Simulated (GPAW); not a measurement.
# KPF6 (R-3): the K K absorption edge, part 2 of 2

Aim: the near-edge shape at the K K edge of KPF6 (R-3), and what the core hole does to it.

GPAW 26.7.0; X-ray absorption from dipole matrix elements to empty bands, plane-wave PAW LDA.

So far. Step 5 (Spectrum with FCH, K atom 1): The hole costs E(hole) − E(ground) = 3607.15 eV, and the lowest empty level of the hole cell on the spectrum's mesh lies at 6.10 eV, which puts the zero at 3613.25 eV. One term is added: -19.73 eV, since the hole is spin-paired here and a spin-polarised one costs that much less in the free atom (computed apart). The photon energy is then 3593.52 eV. The tabulated edge of the element is 3608.4 eV.

### Step 7. Reference energy of the cell

The cell and mesh change for the next run, so it gets a reference energy of its own.

The input, scf.py:

```python
import numpy as np
from ase import Atoms
from ase.parallel import parprint, paropen
from gpaw import GPAW, PW, FermiDirac, Mixer, MixerDif, setup_paths
from gpaw.test import gen
setup_paths.insert(0, '.')
gen('K', name='nch1s', xcname='LDA', corehole=(1, 0, 0), write_xml=True)
from gpaw.mpi import world
world.barrier()

atoms = Atoms('KPF6',
    cell=[[3.55926063, 2.05494008, 2.32759476],
     [-3.55926063, 2.05494008, 2.32759476],
     [0, -4.10988016, 2.32759476]],
    scaled_positions=[[0.5, 0.5, 0.5],
     [0, 0, 0],
     [0.92280948, 0.21812741, 0.26350852],
     [0.73649148, 0.07719052, 0.78187259],
     [0.78187259, 0.73649148, 0.07719052],
     [0.07719052, 0.78187259, 0.73649148],
     [0.21812741, 0.26350852, 0.92280948],
     [0.26350852, 0.92280948, 0.21812741]],
    pbc=True)
atoms.calc = calc = GPAW(legacy_gpaw=True, mode=PW(500, force_complex_dtype=True), xc='LDA', setups={0: 'nch1s'},
    kpts={'size': (4, 4, 4), 'gamma': True}, occupations=FermiDirac(0.02),
    charge=0, mixer=Mixer(0.1, 5, 50), maxiter=150,
    convergence={'density': 0.0001, 'eigenstates': 1e-6}, txt='scf.txt')
energy = atoms.get_potential_energy() + calc.get_reference_energy()
ef = calc.get_fermi_level()
out = dict(energy=energy, fermi=ef, forces=atoms.get_forces().tolist())
parprint(f'all-electron energy {energy:.4f} eV, Fermi level {ef:.4f} eV')
ev = np.array([[calc.get_eigenvalues(k, s) for k in range(len(calc.get_ibz_k_points()))] for s in range(calc.get_number_of_spins())])
out['homo'], out['lumo'], out['counts'] = ev[ev < ef].max(), ev[ev > ef].min(), sorted(set((ev < ef).sum((0, 2)).tolist()))
out['filled'] = (ev[:, 0] < ef).sum(1).tolist()
import json
with paropen('out.json', 'w') as f:
    json.dump(out, f)
```

Run with:

```sh
> OMP_NUM_THREADS=1 mpirun -n 4 gpaw python scf.py
```

It took 13 s on 4 MPI ranks of Intel Xeon Platinum 8488C (Sapphire Rapids), shared host; peak memory 0.22 GiB.

Reference energy: -41850.156 eV with the cores included.

### Step 8. Spectrum with FCH, K atom 1

A smaller cell brings the holes closer; here they are 4.7 Å apart.

Changed against the first core-hole run: supercell atoms from 16 to 8; the field's mesh follows (3×3×3 to 4×4×4).

The input, xas.py:

```python
import numpy as np
from ase import Atoms
from ase.parallel import parprint, paropen
from gpaw import GPAW, PW, FermiDirac, Mixer, MixerDif, setup_paths
from gpaw.test import gen
setup_paths.insert(0, '.')
gen('K', name='fch1s', xcname='LDA', corehole=(1, 0, 1), write_xml=True)
from gpaw.mpi import world
world.barrier()

atoms = Atoms('KPF6',
    cell=[[3.55926063, 2.05494008, 2.32759476],
     [-3.55926063, 2.05494008, 2.32759476],
     [0, -4.10988016, 2.32759476]],
    scaled_positions=[[0.5, 0.5, 0.5],
     [0, 0, 0],
     [0.92280948, 0.21812741, 0.26350852],
     [0.73649148, 0.07719052, 0.78187259],
     [0.78187259, 0.73649148, 0.07719052],
     [0.07719052, 0.78187259, 0.73649148],
     [0.21812741, 0.26350852, 0.92280948],
     [0.26350852, 0.92280948, 0.21812741]],
    pbc=True)
atoms.calc = calc = GPAW(legacy_gpaw=True, mode=PW(500, force_complex_dtype=True), xc='LDA', setups={0: 'fch1s'},
    kpts={'size': (4, 4, 4), 'gamma': True}, occupations=FermiDirac(0.02),
    charge=0, mixer=Mixer(0.1, 5, 50), maxiter=150,
    convergence={'density': 0.0001, 'eigenstates': 1e-6}, txt='scf.txt')
energy = atoms.get_potential_energy() + calc.get_reference_energy()
ef = calc.get_fermi_level()
out = dict(energy=energy, fermi=ef, forces=atoms.get_forces().tolist())
parprint(f'all-electron energy {energy:.4f} eV, Fermi level {ef:.4f} eV')
ev = np.array([[calc.get_eigenvalues(k, s) for k in range(len(calc.get_ibz_k_points()))] for s in range(calc.get_number_of_spins())])
out['homo'], out['lumo'], out['counts'] = ev[ev < ef].max(), ev[ev > ef].min(), sorted(set((ev < ef).sum((0, 2)).tolist()))
out['filled'] = (ev[:, 0] < ef).sum(1).tolist()

from ase.units import Ha
from gpaw.xas import dipole_matrix_elements
nb = int(calc.get_number_of_electrons() / 2) + 64
top, nb = nb, nb + 8 + nb // 12
nscf = calc.fixed_density(kpts={'size': (5, 5, 5), 'gamma': True}, nbands=nb,
    convergence={'bands': top, 'eigenstates': 5e-3}, maxiter=60, txt='nscf.txt')
cell = atoms.cell.array
ops = [cell.T @ U.T @ np.linalg.inv(cell.T) for U in nscf.wfs.kd.symmetry.op_scc]
filled = [28]  # bands filled in the ground state, by spin
E = np.arange(-6, 34, 0.1)
fwhm = np.interp(E, [4, 25], [0.9, 3.5])
Y, X, zero, highest = 0, 0, 1e9, 1e9
for spin in range(nscf.get_number_of_spins()):
    wfs = nscf.wfs
    mine = wfs.bd.get_slice()  # this rank's bands
    A = dipole_matrix_elements(wfs.setups[0])
    eps = np.zeros((wfs.kd.nibzkpts, nb))
    d = np.zeros((3, A.shape[1], wfs.kd.nibzkpts, nb), complex)
    for kpt in wfs.kpt_u:
        if kpt.s == spin and 0 in kpt.P_ani:
            eps[kpt.k, mine] = kpt.eps_n * Ha
            d[:, :, kpt.k, mine] = (kpt.weight * wfs.nspins / 2) ** 0.5 * np.inner(A, kpt.P_ani[0])
    world.sum(eps)
    world.sum(d)
    T = np.einsum('amkn,bmkn->abkn', d, d.conj()).real
    T = sum(np.einsum('ai,ijkn,bj->abkn', R, T, R) for R in ops) / len(ops)
    empty = np.ones_like(eps, bool) & (np.arange(nb) >= filled[spin])
    zero, highest = min(zero, eps[empty].min()), min(highest, eps[:, top - 1].min())
    lines = [(eps, T, empty)] if spin == 0 else lines + [(eps, T, empty)]
for eps, T, empty in lines:
    f = np.einsum('aakn->akn', T).reshape(3, -1)
    x = eps.ravel() - zero
    w = np.interp(x, E, fwhm) / 2.35482
    g = np.exp(-0.5 * ((E[:, None] - x) / w) ** 2) / (w * (2 * np.pi) ** 0.5)
    Y = Y + (f * empty.ravel()) @ g.T
    X = X + (f * ~empty.ravel()) @ g.T
out.update(E=E.round(2).tolist(), xas=Y.tolist(), xes=X.tolist(), zero=zero, valid=highest - zero, nk=len(eps), nb=nb)
for i in range(0, len(E), 10):
    parprint(f'{E[i]:7.2f}', *(f'{v:10.3e}' for v in Y[:, i]))
import json
with paropen('out.json', 'w') as f:
    json.dump(out, f)
```

Run with:

```sh
> OMP_NUM_THREADS=1 mpirun -n 4 gpaw python xas.py
```

It took 42 s on 4 MPI ranks; peak memory 0.35 GiB; 2.8 min of CPU time.

```csv
E (eV),first run,this run
-2.0,0.00,0.00
-1.0,0.00,0.00
0.0,0.01,0.01
1.0,0.06,0.09
2.0,0.24,0.17
3.0,0.49,0.28
4.0,1.69,0.39
5.0,3.39,2.53
6.0,1.62,3.02
7.0,2.10,2.56
8.0,1.81,1.41
9.0,1.26,1.20
10.0,1.14,1.36
11.0,0.73,1.05
12.0,0.68,0.86
13.0,0.74,0.89
14.0,0.75,0.88
15.0,0.73,0.73
16.0,0.63,0.59
17.0,0.55,0.56
18.0,0.53,0.56
19.0,0.51,0.54
20.0,0.50,0.51
21.0,0.51,0.49
22.0,0.54,0.50
23.0,0.62,0.58
24.0,0.77,0.72
25.0,0.95,0.92
26.0,1.14,1.13
27.0,1.30,1.31
28.0,1.38,1.39
29.0,1.38,1.37
30.0,1.33,1.30
31.0,1.26,1.25
```

Against the first run the r.m.s. difference is 39 %. Another feature, at 6.4 eV (3.21), becomes the highest below 24 eV; the one at 4.7 eV is gone.

The photon energy of the zero moves by -0.38 eV.

### Step 9. What the core hole does

Both curves are counted from their own zero, so only the shift of weight within the empty states shows.

```
E (eV)  no hole   FCH
  -2.0     0.00  0.00
  -1.0     0.00  0.00
   0.0     0.01  0.01
   1.0     0.11  0.06
   2.0     0.18  0.24
   3.0     0.10  0.49
   4.0     0.82  1.69
   5.0     0.90  3.39
   6.0     1.22  1.62
   7.0     1.80  2.10
   8.0     2.17  1.81
   9.0     1.73  1.26
  10.0     2.05  1.14
  11.0     1.35  0.73
  12.0     1.07  0.68
  13.0     1.21  0.74
  14.0     1.19  0.75
  15.0     0.97  0.73
  16.0     0.82  0.63
  17.0     0.75  0.55
  18.0     0.66  0.53
  19.0     0.58  0.51
  20.0     0.53  0.50
  21.0     0.49  0.51
  22.0     0.46  0.54
  23.0     0.48  0.62
  24.0     0.57  0.77
  25.0     0.71  0.95
  26.0     0.87  1.14
  27.0     1.02  1.30
  28.0     1.14  1.38
  29.0     1.21  1.38
  30.0     1.23  1.33
  31.0     1.22  1.26
```

With each curve scaled to its own mean, the area from −2 to 6 eV with the hole is 6.7 against 2.6, and the centre of weight from −1 to 20 eV moves by -1.6 eV: the hole pulls the absorber's empty states down.

### Step 10. What came out

- absorber and edge: K K, atom 1 of the ground-state input (counted from 1)
- surroundings: 6 F at 2.82 Å and 6 F at 2.87 Å (distorted cuboctahedral, site symmetry -3)
- highest intensity below 24 eV: 4.7 eV above the zero, height 3.76
- photon energy of the zero, with the added terms: 3593.5 eV (raw 3613.3 eV; LDA puts this hole about 11 eV below PBE, itself good to a few eV)

**Reading.** The K K edge of atom 1, with 6 F at 2.82 Å and 6 F at 2.87 Å (distorted cuboctahedral, site symmetry -3), has its highest intensity of the first 24 eV at 4.7 eV above the zero, near 3598 eV in photon energy (LDA puts this hole about 11 eV below PBE, itself good to a few eV), 3.8 times the mean level of the first 20 eV (Gaussian full width 0.9 eV up to 4 eV, rising linearly to 3.5 eV at 25 eV). With each curve scaled to its own mean, the area from −2 to 6 eV with the hole is 6.7 against 2.6, and the centre of weight from −1 to 20 eV moves by -1.6 eV: the hole pulls the absorber's empty states down. The neutral-cell energy with a spin-polarised hole lies +0.8 eV from the charged-cell zero, a gap made of the charged-cell error and of where the added electron settles. Changing the supercell atoms from 16 to 8 alters the shape by 39 % r.m.s., so the choice matters here. At the K K edge of atom 1 polarisation matters most near 5.3 eV, where the curves differ by 2.1 on this scale. The holes are only 6.2 Å apart, so the shape is probably not converged with cell size; no larger cell was run here. The mesh is coarse (0.28 Å⁻¹ between points), so small maxima may be mesh ripples. Lifetime broadening is put in by hand, and intensities beyond about 20 eV depend on it and on the partial waves; weight that the partial waves miss at high energy is lost. The structure is a computed Materials Project entry and may be a hypothetical form.

[Logs are printed without paths, hosts, clocks, repeated set-up lines and the standing remarks that a program may print on its own settings, such as how far it seeks lower states.]

[Hosts, paths, dates, database ids (printed as entryN), source tags and the programs' standing remarks are cut or masked in the printed files.]

[Lists of maxima count a maximum above −3 eV only where it reaches 4 % of the highest in the window and stands out from its surroundings by 2 % of it (1.5 % where it reaches 55 %); shoulders and weaker maxima are passed over, and of the rest the first, up to two pre-edge ones and the few strongest are named.]
